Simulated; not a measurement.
## ZnO (zincite): second-harmonic generation and kin

Aim: the second-order susceptibility of ZnO (zincite), which has no centre of inversion.

Program: an electronic-structure code. Level of theory: DFT, PBE, plane-wave PAW, default files, scalar-relativistic, independent-particle optical response without local fields. Results are calculated unless marked as measured.

## 1. The structure

Symmetry: P6_3mc, No. 186, hexagonal system. Conventional cell: a = 3.249 Å, b = 3.249 Å, c = 5.206 Å, α = 90.00°, β = 90.00°, γ = 120.00°. Zn has 4 O at 1.97 to 1.98 Å nearest. Nearest to O lie 4 Zn at 1.97 to 1.98 Å. Farther neighbours and most contacts between anions are not listed.

## 2. Ground state and bands

First the ground state: is it a metal or has it a gap?

This step: DFT, PBE, plane-wave PAW, default files, scalar-relativistic, ground state.

input.yaml

```yaml
crystal:
  lattice:
    - [3.249308, 0.0, 0.0]
    - [-1.624654, 2.8139832727, 0.0]
    - [0.0, 0.0, 5.205709]
  atoms:
    - { symbol: Zn, position: [0.6666666667, 0.3333333333, 0.0] }
    - { symbol: Zn, position: [0.3333333333, 0.6666666667, 0.5] }
    - { symbol: O, position: [0.3333333333, 0.6666666667, 0.87901] }
    - { symbol: O, position: [0.6666666667, 0.3333333333, 0.37901] }
kpoints:
  mp_grid: { grid: [8, 8, 5] }
  band_path:
    path:
      - [[0.0, 0.0, 0.0], [0.5, 0.0, 0.0], [0.33333333, 0.33333333, 0.0], [0.0, 0.0, 0.0], [0.0, 0.0, 0.5], [0.5, 0.0, 0.5], [0.33333333, 0.33333333, 0.5], [0.0, 0.0, 0.5]]
      - [[0.5, 0.0, 0.5], [0.5, 0.0, 0.0]]
      - [[0.33333333, 0.33333333, 0.0], [0.33333333, 0.33333333, 0.5]]
    npoints: 6
scf:
  occupations: { method: fermi_dirac, width: 0.05 }
  n_extra_bands: 8
hamiltonian:
  xc: pbe
  pseudopotentials: { kind: paw }
output:
  forces: true
  stress: true
  populations: true
  write_bands: true
  write_density: true
  write_potential: true
  elf: true
  volumetric_format: npy
```

The run is started by

```bash
dft run input.yaml --threads 4 --pin off --max-ram 8192MiB --backend cpu --events-out ev --progress --plain --runs-dir out
```

Numbers of over 12 decimals in the logs are rounded to 6 here.

The program printed:

```text
[...]
Crystal: 4 atoms, lattice volume = 47.598 Å³
Basis set: ecut = 420 eV, 941 PW (Γ), exchange–correlation on 48×48×72 points (8 copies of the dense FFT grid, shifted against one another)
Bands: 26, of which v1, the nominal top of the filled ones, is band 18 counted from 1 (17 counted from 0)
[...]
Space group: P63mc (ITA 186), of the structure as read, at distance tolerance 3.6e-5 Å
k-points: 30 of 320 (time reversal used)
[...]
preconditioner: auto → Resta (q_TF=auto, 2.604 Å⁻¹)  ε∞=5.4  [insulator: Δε(μ)=0.806 eV  Ē_g=15.321 eV  σ=0.050 eV  W_gap=1.00  n_scr=22 (ndim 8)  ℏωp=32.3 eV  f_vac=0.035  D(μ)=0.00/eV (n_scr^D=0)  ε∞_Penn≈5.4]
[...]
SCF 1 converged in 6 iterations: F = -7773.666130 eV  dr2 = 2.65e-8
[...]
SCF converged after 6 iterations
Free energy (F): -7773.666130 eV
[...]
Fermi energy:    7.660552 eV
[...]
```

Elapsed: 5.2 s, on 4 threads of Arm Neoverse V1, shared host; peak memory 0.4 GiB; 8.4 s of CPU time.

Numbers from this step:

```
free energy                  : -7773.6661 eV
Fermi energy                 : 7.661 eV
gap by band count            : 0.8044 eV
electrons                    : 36
symmetry operations          : 12
pressure                     : 4.914 GPa
volume                       : 47.60 Å³
gap on the path              : 0.8044 eV
least direct gap on the path : 0.8044 eV
```

There is a gap, 0.80 eV on the path. The cell is left with a pressure of 4.9 GPa and forces up to 0.07 eV/Å, as it stands unrelaxed at this level.

## 3. Spectrum

The spectrum is a sum over vertical transitions between filled and empty bands at the fixed density, so many empty bands are needed.

This step: DFT, PBE, plane-wave PAW, default files, scalar-relativistic, independent-particle optical response without local fields.

input.yaml, the sections that differ from step 2:

```yaml
kpoints:
  mp_grid: { grid: [8, 8, 5] }
scf:
  occupations: { method: fixed }
output:
  optics:
    e_range: [0, 20]
    de: 0.05
    sigma: 0.1
    nscf_kmesh: { grid: [9, 9, 5] }
    bands: { spectra_wanted_up_to: 20 }
# crystal, hamiltonian: as in step 2
```

The program printed:

```text
[...]
Crystal: 4 atoms, lattice volume = 47.598 Å³
Basis set: ecut = 420 eV, 941 PW (Γ)
Bands: 22, of which v1, the nominal top of the filled ones, is band 18 counted from 1 (17 counted from 0)
Symmetry: 12 space group operations
[...]
k-points: 30 of 320 (time reversal used)
[...]
SCF iter   1: F=—  HF=-7773.665020 eV  |F-HF|=—  |Δ(HF+E_count)|=         —  Δρ=6.65e-4  dr2=6.44e-5  ethr=1.77e-3  ⟨swp⟩=5.2  Hψ=2698  notcnv=0  defer=54
[...]
SCF iter   9: F=-7773.666217 eV  HF=-7773.666217 eV  |F-HF|=5.46e-12  |Δ(HF+E_count)|=  1.82e-10  Δρ=1.08e-7  dr2=4.67e-12  ethr=1.00e-12  ⟨swp⟩=3.3  Hψ=2724  notcnv=0
SCF 1 converged in 9 iterations: F = -7773.666217 eV  dr2 = 4.67e-12
[...]
NSCF: frozen V_eff on 36 k-points
[...]
output.optics: what the bands over the 44 summed would add to eps1, eps2 and the energy-loss function is held between a lower and an upper bound (8 Lanczos steps). eps1, eps2 and their loss function (loss_summed_bands) are given on every row as the summed bands alone make them. Along an axis, on a row where the two bounds hold the loss function to about 1 % of the greater of itself and 0.5 % of |1/eps|, its cell (loss_completed) is given, with the completed eps1 and eps2 that it is formed of (a cell that is left empty reads nan in the table and null in the record). The two bounds hold it so along every axis on all 401 rows up to 20.000 eV. [rest of the remark cut]
SCF converged after 9 iterations
Free energy (F): -7773.666217 eV
[...]
Internal energy: -7773.666217 eV  (E = F + TS)
E sigma→0 (E₀):  -7773.666217 eV
Fermi energy:    7.222036 eV
[...]
--- Band table (eV; the first three rows and the last of 30) ---
  k-point 0: bands = [... 14 lower, 6.4118, 7.1495, 7.2220, 7.2220, 8.0265, 12.4529, 15.4879, 20.0995]
  k-point 1: bands = [... 14 lower, 6.4907, 6.4907, 7.1461, 7.1461, 8.8641, 12.1202, 15.7890, 20.0908]
  k-point 2: bands = [... 14 lower, 6.6962, 6.6962, 6.9467, 6.9467, 10.0895, 11.2530, 16.6823, 18.1723]
  k-point 29: bands = [... 14 lower, 4.4222, 4.9905, 5.8291, 6.0236, 14.3139, 14.6606, 15.4611, 15.9029]
```

It took 44 s on 4 threads; peak memory 0.8 GiB.

In the SCF lines HF is the Harris–Foulkes energy and dr2 the Hartree energy of the density residual, in eV; the loop may stop once dr2 is under the threshold and the program's other checks hold. Hψ counts applications of the Hamiltonian.

Read-outs, printed or worked out from the files:

```
electronic dielectric constant ε∞, mean over x, y and z (by symmetry where fewer were run)                                                          : 5.203
absorption onset, first axis (α over 10⁴ cm⁻¹, or the direct gap if that lies higher)                                                               : 0.8345 eV
main peak of Im epsilon, first axis                                                                                                                 : 10.18 eV
photocurrent from vertical transitions in a film 500 nm thick on a perfect mirror (two passes), AM1.5G, no front reflection, all carriers collected : 52.59 mA/cm²
least direct gap on the mesh                                                                                                                        : 0.8044 eV
bands summed                                                                                                                                        : 44
spectra valid up to                                                                                                                                 : 31.88 eV
program's estimate of the k-sum error in Im epsilon                                                                                                 : 0.04 %
electrons in the f-sum                                                                                                                              : 14.77
```

The Im ε has structure finer than the step of the table below, so its rows give means over 1 eV, whole bins alone (the curve runs from 0 to 20 eV). Peaks (eV: height): E ∥ x or y 6.6: 2.92, 10.2: 5.14, 11.9: 4.25, 12.6: 4.53; E ∥ z 6.7: 3.38, 9.0: 3.09, 10.8: 5.17, 12.1: 5.22.

Table of Im ε by photon energy; means over each step:

```tsv
photon energy (eV)	E ∥ x or y	E ∥ z
1	1.00	0.896
2	1.57	1.72
3	1.41	1.58
4	1.37	1.50
5	1.52	1.58
6	2.13	2.07
7	2.67	2.96
8	2.21	2.37
9	2.56	2.86
10	4.35	2.61
11	4.26	3.76
12	3.53	4.35
13	3.60	4.34
14	3.25	3.37
15	1.75	1.51
16	1.20	1.23
17	0.991	1.09
18	0.982	1.01
19	0.691	0.687
```

## 4. Second-order susceptibility

The static χ(2) follows from first-order wave functions by the 2n+1 theorem, local fields included.

This step: DFT, PBE, plane-wave PAW, default files, scalar-relativistic, static second-order response by perturbation theory.

Changes to input.yaml since step 3:

```diff
@@ -17,8 +17,3 @@
   pseudopotentials: { kind: paw }
-output:
-  optics:
-    e_range: [0, 20]
-    de: 0.05
-    sigma: 0.1
-    nscf_kmesh: { grid: [9, 9, 5] }
-    bands: { spectra_wanted_up_to: 20 }
+dielectric:
+  raman: true
```

The program printed:

```text
[...]
Crystal: 4 atoms, lattice volume = 47.598 Å³
Basis set: ecut = 420 eV, 941 PW (Γ), exchange–correlation on 48×48×72 points (8 copies of the dense FFT grid, shifted against one another)
Bands: 22, of which v1, the nominal top of the filled ones, is band 18 counted from 1 (17 counted from 0)
[...]
k-points: 93 of 320 (irreducible under 2 space group operations, time reversal used)
[...]
SCF 1 converged in 9 iterations: F = -7773.666129 eV  dr2 = 8.12e-12
[...]
DFPT response loops at Γ: preconditioner auto → Resta (q_TF=auto, 2.604 Å⁻¹)  ε∞=8.6 (no band partly filled); β = 1.00, the filter's whole step (`scf.mixing.beta` (0.50) is not read by the response loops at its default; to damp them type it under 1.00, their step now; it binds the ground state too); Broyden in place of MSR1
[...]
Bands: 19, of which v1, the nominal top of the filled ones, is band 18 counted from 1 (17 counted from 0)
k-points: 224
[...]
SCF 1 converged in 7 iterations: F = -7773.669507 eV  dr2 = 6.34e-11
[...]
SCF converged after 9 iterations
Free energy (F): -7773.666129 eV
[...]
Fermi energy:    7.222057 eV
[...]
ε∞ (high-frequency dielectric tensor):
[...]
solved inside a basis spanned on kpoints, on 14×14×8 k-points transformed towards the longest dipole: ε∞ is read to err by 1.8e-2, Z* by 1.4e-2 e (field_mesh: kpoints solves on kpoints); Z* is corrected for what the basis lacks
[...]
```

Elapsed: 7 min, on 4 threads; peak memory 2.6 GiB; 28 min of CPU time.

This step gave:

| Quantity | Value |
| --- | --- |
| largest chi(2) component at low energy | 99.61 pm/V |

Static second-order susceptibility; symmetry ties some of these components together. Chi2, by row:

```tsv
component	χ(2) (pm/V)	d (pm/V)
xxz	41.19	20.59
yyz	41.19	20.59
zzz	-99.61	-49.8
```

## 5. What came out

```json
{"gap on the path": "0.804 eV", "least direct gap on the path": "0.804 eV", "electronic dielectric constant ε∞, mean over x, y and z (by symmetry where fewer were run) (independent particles)": "5.20", "absorption onset, first axis (α over 10⁴ cm⁻¹, or the direct gap if that lies higher)": "0.834 eV", "main peak of Im epsilon, first axis": "10.2 eV", "photocurrent from vertical transitions in a film 500 nm thick on a perfect mirror (two passes), AM1.5G, no front reflection, all carriers collected": "52.6 mA/cm²", "largest chi(2) component at low energy (second-order susceptibility)": "99.6 pm/V"}
```

What this shows: The largest component at low energy is 99.6 pm/V. In the base spectrum excitons and phonon-assisted transitions are missing, and so are local fields; PBE gaps are as a rule too small, which pulls the onset down and ε∞ up. In the base run ε includes the program's bounded estimate of what the bands above those summed add.

[Logs are printed without paths, hosts, clocks, repeated set-up lines and the standing remarks that a program may print on its own settings, such as how far it seeks lower states.]

[Hosts, paths, dates, database ids (printed as entryN), source tags and the programs' standing remarks are cut or masked in the printed files.]
